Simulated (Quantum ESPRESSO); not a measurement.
**How the k mesh moves the magnetism of MnSe**

Two starts of MnSe are run at each rung of the k mesh.

Main program and level: Quantum ESPRESSO 7.5; PBE; plane waves with GBRV 1.5 PBE potentials, no spin-orbit coupling (settings of the first rung).

The database entry behind the starting cell is an old determination (1938), so it need not match the best structure at ambient conditions.

**1. The structure**

The structure is cubic, space group F-43m (No. 216). The conventional cell has a = 5.820 Å, b = 5.820 Å, c = 5.820 Å, α = 90.00°, β = 90.00°, γ = 90.00°. Nearest to Mn lie 4 Se at 2.52 Å. Nearest to Se lie 4 Mn at 2.52 Å. Farther neighbours and most contacts between anions are not listed.

The cell comes from the Crystallography Open Database.

**2. Rung 1, start ferro +**

The input, pw.in:

```
&CONTROL
  calculation = 'scf'
  prefix = 'pwscf'
  outdir = './tmp'
  pseudo_dir = './pseudo'
  disk_io = 'nowf'
  tprnfor = .true.
  tstress = .true.
/
&SYSTEM
  ibrav = 0
  nat = 2
  ntyp = 2
  ecutwfc = 40
  ecutrho = 280
  nbnd = 19
  occupations = 'smearing'
  smearing = 'fd'
  degauss = 0.00734986
  nspin = 2
  starting_magnetization(1) = 0.3
  starting_magnetization(2) = 0
/
&ELECTRONS
  conv_thr = 4d-09
  electron_maxstep = 150
  mixing_beta = 0.3
/
ATOMIC_SPECIES
Mn     54.9380 mn_pbe_v1.5.uspp.F.UPF
Se     78.9710 se_pbe_v1.uspp.F.UPF
CELL_PARAMETERS angstrom
   0.0000000000    2.9100000000    2.9100000000
   2.9100000000    0.0000000000    2.9100000000
   2.9100000000    2.9100000000    0.0000000000
ATOMIC_POSITIONS crystal
Mn      0.0000000000    0.0000000000    0.0000000000
Se      0.2500000000    0.2500000000    0.2500000000
K_POINTS automatic
2 2 2 0 0 0
```

On the command line:

```console
OMP_NUM_THREADS=1 mpirun -n 2 pw.x -in pw.in > pw.out
```

What it wrote:

```text
Program PWSCF v.7.5 starts

     Message from routine setup:
     using ibrav=0 with symmetry is DISCOURAGED, use correct ibrav instead

     R & G space division:  proc/nbgrp/npool/nimage =       2
     Subspace diagonalization in iterative solution of the eigenvalue problem:

     Parallelization info
     --------------------
     sticks:   dense  smooth     PW     G-vecs:    dense   smooth      PW
     Min         579     336     99                13149     5655     917
     Max         580     337    100                13152     5656     920
     Sum        1159     673    199                26301    11311    1837

     Using Slab Decomposition

     bravais-lattice index     =            0
     lattice parameter (alat)  =       7.7769  a.u.
     unit-cell volume          =     332.5872 (a.u.)^3
     number of atoms/cell      =            2
     number of atomic types    =            2
     number of electrons       =        21.00
     number of Kohn-Sham states=           19
     kinetic-energy cutoff     =      40.0000  Ry
     charge density cutoff     =     280.0000  Ry
     scf convergence threshold =      4.0E-09
     mixing beta               =       0.3000
     number of iterations used =            8  plain     mixing
     Exchange-correlation= SLA  PW   PBE  PBE
                           (   1   4   3   4   0   0   0)

     celldm(1)=   7.776906  celldm(2)=   0.000000  celldm(3)=   0.000000
     celldm(4)=   0.000000  celldm(5)=   0.000000  celldm(6)=   0.000000

     crystal axes: (cart. coord. in units of alat)
               a(1) = (   0.000000   0.707107   0.707107 )
               a(2) = (   0.707107   0.000000   0.707107 )
               a(3) = (   0.707107   0.707107   0.000000 )

     reciprocal axes: (cart. coord. in units 2 pi/alat)
               b(1) = ( -0.707107  0.707107  0.707107 )
               b(2) = (  0.707107 -0.707107  0.707107 )
               b(3) = (  0.707107  0.707107 -0.707107 )

     PseudoPot. # 1 for Mn read from file:
     mn_pbe_v1.5.uspp.F.UPF
     Pseudo is Ultrasoft + core correction, Zval = 15.0

     PseudoPot. # 2 for Se read from file:
     se_pbe_v1.uspp.F.UPF
     Pseudo is Ultrasoft + core correction, Zval =  6.0

     atomic species   valence    mass     pseudopotential
     Mn               15.00    54.93800     Mn( 1.00)
     Se                6.00    78.97100     Se( 1.00)

     Starting magnetic structure
     atomic species   magnetization
     Mn              0.300
     Se              0.000

     24 Sym. Ops. (no inversion) found

   Cartesian axes

     site n.     atom                  positions (alat units)
         1        Mn     tau(   1) = (   0.0000000   0.0000000   0.0000000  )
         2        Se     tau(   2) = (   0.3535534   0.3535534   0.3535534  )

     number of k points=     3  Fermi-Dirac smearing, width (Ry)=  0.0073
                       cart. coord. in units 2pi/alat
        k(    1) = (   0.0000000   0.0000000   0.0000000), wk =   0.1250000
        k(    2) = (  -0.3535534  -0.3535534   0.3535534), wk =   0.5000000
        k(    3) = (  -0.7071068   0.0000000   0.0000000), wk =   0.3750000

     Dense  grid:    26301 G-vectors     FFT dimensions: (  45,  45,  45)

     Smooth grid:    11311 G-vectors     FFT dimensions: (  32,  32,  32)

     Check: negative core charge=   -0.000025
     Generating pointlists ...
     new r_m :   0.2526 (alat units)  1.9645 (a.u.) for type    1
     new r_m :   0.2526 (alat units)  1.9645 (a.u.) for type    2

     Initial potential from superposition of free atoms

     starting charge      20.4998, renormalised to      21.0000
     Starting wfcs are   17 randomized atomic wfcs +    2 random wfcs

     Self-consistent Calculation

     iteration #  1     ecut=    40.00 Ry     beta= 0.30
     Davidson diagonalization with overlap
     ethr =  1.00E-02,  avg # of iterations =  4.7

     total energy              =    -254.55629837 Ry
     estimated scf accuracy    <       0.93565197 Ry

     total magnetization       =     4.27 Bohr mag/cell
     absolute magnetization    =     4.28 Bohr mag/cell

     iteration #  2     ecut=    40.00 Ry     beta= 0.30
     Davidson diagonalization with overlap
     ethr =  4.46E-03,  avg # of iterations =  1.8

     total energy              =    -254.77177466 Ry
     estimated scf accuracy    <       0.27378547 Ry

     total magnetization       =     4.10 Bohr mag/cell
     absolute magnetization    =     4.11 Bohr mag/cell

     [... further iterations left out ...]

     iteration # 10     ecut=    40.00 Ry     beta= 0.30
     Davidson diagonalization with overlap
     ethr =  2.25E-10,  avg # of iterations =  4.2

     negative rho (up, down):  0.000E+00 2.245E-04

     total energy              =    -254.82275270 Ry
     estimated scf accuracy    <       0.00000002 Ry

     total magnetization       =     4.27 Bohr mag/cell
     absolute magnetization    =     4.30 Bohr mag/cell

     iteration # 11     ecut=    40.00 Ry     beta= 0.30
     Davidson diagonalization with overlap
     ethr =  7.21E-11,  avg # of iterations =  2.0

     negative rho (up, down):  0.000E+00 2.243E-04

     Magnetic moment per site  (integrated on atomic sphere of radius R)
     atom   1 (R=0.253)  charge= 13.1234  magn=  3.8358
     atom   2 (R=0.253)  charge=  3.8556  magn=  0.0430

     End of self-consistent calculation

     [... lines left out ...]
     the Fermi energy is     7.1822 ev

!    total energy              =    -254.82275281 Ry
     estimated scf accuracy    <          9.6E-10 Ry
     smearing contrib. (-TS)   =      -0.00111768 Ry
     internal energy E=F+TS    =    -254.82163513 Ry

     The total energy is F=E-TS. E is the sum of the following terms:
     one-electron contribution =    -163.64508436 Ry
     hartree contribution      =      87.14056576 Ry
     xc contribution           =     -56.38837011 Ry
     ewald contribution        =    -121.92874642 Ry

     total magnetization       =     4.27 Bohr mag/cell
     absolute magnetization    =     4.30 Bohr mag/cell

     convergence has been achieved in  11 iterations

     negative rho (up, down):  0.000E+00 2.243E-04

     Forces acting on atoms (cartesian axes, Ry/au):

     atom    1 type  1   force =    -0.00000000    0.00000000   -0.00000000
     atom    2 type  2   force =     0.00000000   -0.00000000    0.00000000

     Total force =     0.000000     Total SCF correction =     0.000000

     Computing stress (Cartesian axis) and pressure

     negative rho (up, down):  0.000E+00 2.243E-04
          total   stress  (Ry/bohr**3)                   (kbar)     P=      -12.71
  -0.00008638  -0.00000000   0.00000000          -12.71       -0.00        0.00
   0.00000000  -0.00008638   0.00000000            0.00      -12.71        0.00
   0.00000000   0.00000000  -0.00008638            0.00        0.00      -12.71

=------------------------------------------------------------------------------=
   JOB DONE.
=------------------------------------------------------------------------------=
```

It took 4 s on 2 MPI ranks of AMD EPYC 9B45 (Zen 5), shared host; peak memory 0.13 GiB.

Spin moment in the atom's sphere by atom:

| atom | spin moment in the atom's sphere (μB) |
| --- | --- |
| Mn1 | 3.84 |
| Se2 | 0.04 |

This step gave:

| Item | Value |
| --- | --- |
| magnetization | 4.271 μB |
| final state | ferromagnetic |

**3. Rung 1, start antiferro q=(0,0,1/2) +-**

The wavevector q is in fractions of the reciprocal vectors of the crystal's primitive cell, as the cells of these inputs are built from it; moments change sign between cells as cos(2π q·R).

The input, pw.in:

```
&CONTROL
  calculation = 'scf'
  prefix = 'pwscf'
  outdir = './tmp'
  pseudo_dir = './pseudo'
  disk_io = 'nowf'
  tprnfor = .true.
  tstress = .true.
/
&SYSTEM
  ibrav = 0
  nat = 4
  ntyp = 3
  ecutwfc = 40
  ecutrho = 280
  nbnd = 30
  occupations = 'smearing'
  smearing = 'fd'
  degauss = 0.00734986
  nspin = 2
  starting_magnetization(1) = 0.3
  starting_magnetization(2) = -0.3
  starting_magnetization(3) = 0
/
&ELECTRONS
  conv_thr = 8d-09
  electron_maxstep = 150
  mixing_beta = 0.3
/
ATOMIC_SPECIES
Mn1    54.9380 mn_pbe_v1.5.uspp.F.UPF
Mn2    54.9380 mn_pbe_v1.5.uspp.F.UPF
Se     78.9710 se_pbe_v1.uspp.F.UPF
CELL_PARAMETERS angstrom
   0.0000000000    2.9100000000    2.9100000000
   2.9100000000    0.0000000000    2.9100000000
   5.8200000000    5.8200000000    0.0000000000
ATOMIC_POSITIONS crystal
Mn1     0.0000000000    0.0000000000    0.0000000000
Mn2     0.0000000000    0.0000000000    0.5000000000
Se      0.2500000000    0.2500000000    0.1250000000
Se      0.2500000000    0.2500000000    0.6250000000
K_POINTS automatic
2 2 1 0 0 0
```

What it wrote:

```text
     [... lines left out ...]
Program PWSCF v.7.5 starts
     [... lines left out ...]
     number of atoms/cell      =            4
     [... lines left out ...]
     number of electrons       =        42.00
     number of Kohn-Sham states=           30
     kinetic-energy cutoff     =      40.0000  Ry
     charge density cutoff     =     280.0000  Ry
     scf convergence threshold =      8.0E-09
     [... lines left out ...]
      6 Sym. Ops. (no inversion) found
     [... lines left out ...]
     number of k points=     2  Fermi-Dirac smearing, width (Ry)=  0.0073
     [... lines left out ...]
     iteration # 12     ecut=    40.00 Ry     beta= 0.30
     [... lines left out ...]
     Magnetic moment per site  (integrated on atomic sphere of radius R)
     atom   1 (R=0.253)  charge= 13.1439  magn=  3.9272
     atom   2 (R=0.253)  charge= 13.1439  magn= -3.9271
     atom   3 (R=0.253)  charge=  3.8788  magn=  0.0579
     atom   4 (R=0.253)  charge=  3.8788  magn= -0.0579
     [... lines left out ...]
     the Fermi energy is     7.2810 ev
!    total energy              =    -509.66978585 Ry
     estimated scf accuracy    <          7.4E-09 Ry
     smearing contrib. (-TS)   =      -0.00136568 Ry
     [... lines left out ...]
     total magnetization       =     0.00 Bohr mag/cell
     absolute magnetization    =     8.97 Bohr mag/cell
     convergence has been achieved in  12 iterations
     [... lines left out ...]
     Total force =     0.059828     Total SCF correction =     0.000124
     [... lines left out ...]
          total   stress  (Ry/bohr**3)                   (kbar)     P=        8.98
     [... lines left out ...]
```

It took 9.8 s on 2 MPI ranks; peak memory 0.32 GiB; 19 s of CPU time.

Spin moment in the atom's sphere by atom:

| atom | spin moment in the atom's sphere (μB) |
| --- | --- |
| Mn1 | 3.93 |
| Mn2 | -3.93 |
| Se3 | 0.06 |
| Se4 | -0.06 |

Read from the output:

* magnetization: 0 μB
* final state: antiferromagnetic

**4. Rung 2, start ferro +**

The input, pw.in:

```
&CONTROL
  calculation = 'scf'
  prefix = 'pwscf'
  outdir = './tmp'
  pseudo_dir = './pseudo'
  disk_io = 'nowf'
  tprnfor = .true.
  tstress = .true.
/
&SYSTEM
  ibrav = 0
  nat = 2
  ntyp = 2
  ecutwfc = 40
  ecutrho = 280
  nbnd = 19
  occupations = 'smearing'
  smearing = 'fd'
  degauss = 0.00734986
  nspin = 2
  starting_magnetization(1) = 0.3
  starting_magnetization(2) = 0
/
&ELECTRONS
  conv_thr = 4d-09
  electron_maxstep = 150
  mixing_beta = 0.3
/
ATOMIC_SPECIES
Mn     54.9380 mn_pbe_v1.5.uspp.F.UPF
Se     78.9710 se_pbe_v1.uspp.F.UPF
CELL_PARAMETERS angstrom
   0.0000000000    2.9100000000    2.9100000000
   2.9100000000    0.0000000000    2.9100000000
   2.9100000000    2.9100000000    0.0000000000
ATOMIC_POSITIONS crystal
Mn      0.0000000000    0.0000000000    0.0000000000
Se      0.2500000000    0.2500000000    0.2500000000
K_POINTS automatic
4 4 4 0 0 0
```

On the command line:

```console
OMP_NUM_THREADS=1 mpirun -n 2 pw.x -nk 2 -in pw.in > pw.out
```

What it wrote:

```text
     [... lines left out ...]
Program PWSCF v.7.5 starts
     [... lines left out ...]
     number of atoms/cell      =            2
     [... lines left out ...]
     number of electrons       =        21.00
     number of Kohn-Sham states=           19
     kinetic-energy cutoff     =      40.0000  Ry
     charge density cutoff     =     280.0000  Ry
     scf convergence threshold =      4.0E-09
     [... lines left out ...]
     24 Sym. Ops. (no inversion) found
     [... lines left out ...]
     number of k points=     8  Fermi-Dirac smearing, width (Ry)=  0.0073
     [... lines left out ...]
     iteration # 10     ecut=    40.00 Ry     beta= 0.30
     [... lines left out ...]
     Magnetic moment per site  (integrated on atomic sphere of radius R)
     atom   1 (R=0.253)  charge= 13.1110  magn=  4.1800
     atom   2 (R=0.253)  charge=  3.8639  magn=  0.0844
     [... lines left out ...]
     the Fermi energy is     7.0897 ev
!    total energy              =    -254.86123368 Ry
     estimated scf accuracy    <          1.8E-09 Ry
     smearing contrib. (-TS)   =      -0.00208651 Ry
     [... lines left out ...]
     total magnetization       =     4.85 Bohr mag/cell
     absolute magnetization    =     4.85 Bohr mag/cell
     convergence has been achieved in  10 iterations
     [... lines left out ...]
     Total force =     0.000000     Total SCF correction =     0.000000
     [... lines left out ...]
          total   stress  (Ry/bohr**3)                   (kbar)     P=       23.84
     [... lines left out ...]
```

The job ended after 5.3 s (2 MPI ranks; peak memory 0.16 GiB; 10 s of CPU time).

Read from the output:

```
magnetization  : 4.847 μB
final state    : ferromagnetic
largest moment : 4.18 μB
```

**5. Rung 2, start antiferro q=(0,0,1/2) +-**

The input, pw.in:

```
&CONTROL
  calculation = 'scf'
  prefix = 'pwscf'
  outdir = './tmp'
  pseudo_dir = './pseudo'
  disk_io = 'nowf'
  tprnfor = .true.
  tstress = .true.
/
&SYSTEM
  ibrav = 0
  nat = 4
  ntyp = 3
  ecutwfc = 40
  ecutrho = 280
  nbnd = 30
  occupations = 'smearing'
  smearing = 'fd'
  degauss = 0.00734986
  nspin = 2
  starting_magnetization(1) = 0.3
  starting_magnetization(2) = -0.3
  starting_magnetization(3) = 0
/
&ELECTRONS
  conv_thr = 8d-09
  electron_maxstep = 150
  mixing_beta = 0.3
/
ATOMIC_SPECIES
Mn1    54.9380 mn_pbe_v1.5.uspp.F.UPF
Mn2    54.9380 mn_pbe_v1.5.uspp.F.UPF
Se     78.9710 se_pbe_v1.uspp.F.UPF
CELL_PARAMETERS angstrom
   0.0000000000    2.9100000000    2.9100000000
   2.9100000000    0.0000000000    2.9100000000
   5.8200000000    5.8200000000    0.0000000000
ATOMIC_POSITIONS crystal
Mn1     0.0000000000    0.0000000000    0.0000000000
Mn2     0.0000000000    0.0000000000    0.5000000000
Se      0.2500000000    0.2500000000    0.1250000000
Se      0.2500000000    0.2500000000    0.6250000000
K_POINTS automatic
4 4 2 0 0 0
```

What it wrote:

```text
     [... lines left out ...]
Program PWSCF v.7.5 starts
     [... lines left out ...]
     number of atoms/cell      =            4
     [... lines left out ...]
     number of electrons       =        42.00
     number of Kohn-Sham states=           30
     kinetic-energy cutoff     =      40.0000  Ry
     charge density cutoff     =     280.0000  Ry
     scf convergence threshold =      8.0E-09
     [... lines left out ...]
      6 Sym. Ops. (no inversion) found
     [... lines left out ...]
     number of k points=     8  Fermi-Dirac smearing, width (Ry)=  0.0073
     [... lines left out ...]
     iteration # 11     ecut=    40.00 Ry     beta= 0.30
     [... lines left out ...]
     Magnetic moment per site  (integrated on atomic sphere of radius R)
     atom   1 (R=0.253)  charge= 13.1227  magn=  4.0719
     atom   2 (R=0.253)  charge= 13.1227  magn= -4.0719
     atom   3 (R=0.253)  charge=  3.8550  magn=  0.0410
     atom   4 (R=0.253)  charge=  3.8550  magn= -0.0410
     [... lines left out ...]
     the Fermi energy is     7.0909 ev
!    total energy              =    -509.75086468 Ry
     estimated scf accuracy    <          4.7E-09 Ry
     smearing contrib. (-TS)   =      -0.00048280 Ry
     [... lines left out ...]
     total magnetization       =     0.00 Bohr mag/cell
     absolute magnetization    =     9.16 Bohr mag/cell
     convergence has been achieved in  11 iterations
     [... lines left out ...]
     Total force =     0.021475     Total SCF correction =     0.000068
     [... lines left out ...]
          total   stress  (Ry/bohr**3)                   (kbar)     P=        3.53
     [... lines left out ...]
```

Wall time 15 s (2 MPI ranks); peak memory 0.31 GiB; 30 s of CPU time.

Numbers from this step:

```yaml
magnetization: 0 μB
final_state: antiferromagnetic
largest_moment: 4.072 μB
```

**6. Rung 4, start ferro +**

The input, pw.in:

```
&CONTROL
  calculation = 'scf'
  prefix = 'pwscf'
  outdir = './tmp'
  pseudo_dir = './pseudo'
  disk_io = 'nowf'
  tprnfor = .true.
  tstress = .true.
/
&SYSTEM
  ibrav = 0
  nat = 2
  ntyp = 2
  ecutwfc = 40
  ecutrho = 280
  nbnd = 19
  occupations = 'smearing'
  smearing = 'fd'
  degauss = 0.00734986
  nspin = 2
  starting_magnetization(1) = 0.3
  starting_magnetization(2) = 0
/
&ELECTRONS
  conv_thr = 4d-09
  electron_maxstep = 150
  mixing_beta = 0.3
/
ATOMIC_SPECIES
Mn     54.9380 mn_pbe_v1.5.uspp.F.UPF
Se     78.9710 se_pbe_v1.uspp.F.UPF
CELL_PARAMETERS angstrom
   0.0000000000    2.9100000000    2.9100000000
   2.9100000000    0.0000000000    2.9100000000
   2.9100000000    2.9100000000    0.0000000000
ATOMIC_POSITIONS crystal
Mn      0.0000000000    0.0000000000    0.0000000000
Se      0.2500000000    0.2500000000    0.2500000000
K_POINTS automatic
6 6 6 0 0 0
```

What it wrote:

```text
     [... lines left out ...]
Program PWSCF v.7.5 starts
     [... lines left out ...]
     number of atoms/cell      =            2
     [... lines left out ...]
     number of electrons       =        21.00
     number of Kohn-Sham states=           19
     kinetic-energy cutoff     =      40.0000  Ry
     charge density cutoff     =     280.0000  Ry
     scf convergence threshold =      4.0E-09
     [... lines left out ...]
     24 Sym. Ops. (no inversion) found
     [... lines left out ...]
     number of k points=    16  Fermi-Dirac smearing, width (Ry)=  0.0073
     [... lines left out ...]
     iteration # 10     ecut=    40.00 Ry     beta= 0.30
     [... lines left out ...]
     Magnetic moment per site  (integrated on atomic sphere of radius R)
     atom   1 (R=0.253)  charge= 13.1107  magn=  4.1801
     atom   2 (R=0.253)  charge=  3.8610  magn=  0.0771
     [... lines left out ...]
     the Fermi energy is     7.0871 ev
!    total energy              =    -254.86269934 Ry
     estimated scf accuracy    <          3.1E-09 Ry
     smearing contrib. (-TS)   =      -0.00213942 Ry
     [... lines left out ...]
     total magnetization       =     4.85 Bohr mag/cell
     absolute magnetization    =     4.85 Bohr mag/cell
     convergence has been achieved in  10 iterations
     [... lines left out ...]
     Total force =     0.000000     Total SCF correction =     0.000000
     [... lines left out ...]
          total   stress  (Ry/bohr**3)                   (kbar)     P=       23.01
     [... lines left out ...]
```

Elapsed: 6.6 s, on 2 MPI ranks; peak memory 0.18 GiB; 13 s of CPU time.

This step gave:

```
magnetization  : 4.845 μB
final state    : ferromagnetic
largest moment : 4.180 μB
```

[end of part 1 of 2]

[Logs and program files are shortened in this print: banners, set-up blocks, solver, clock and traceback lines can be left out without a mark of their own.]

[Logs are printed without paths, hosts, clocks, repeated set-up lines and the standing remarks that a program may print on its own settings, such as how far it seeks lower states.]

[Hosts, paths, dates, database ids (printed as entryN), source tags and the programs' standing remarks are cut or masked in the printed files.]

[Where a cell is said to come from a database of computed structures, the database is the Materials Project.]
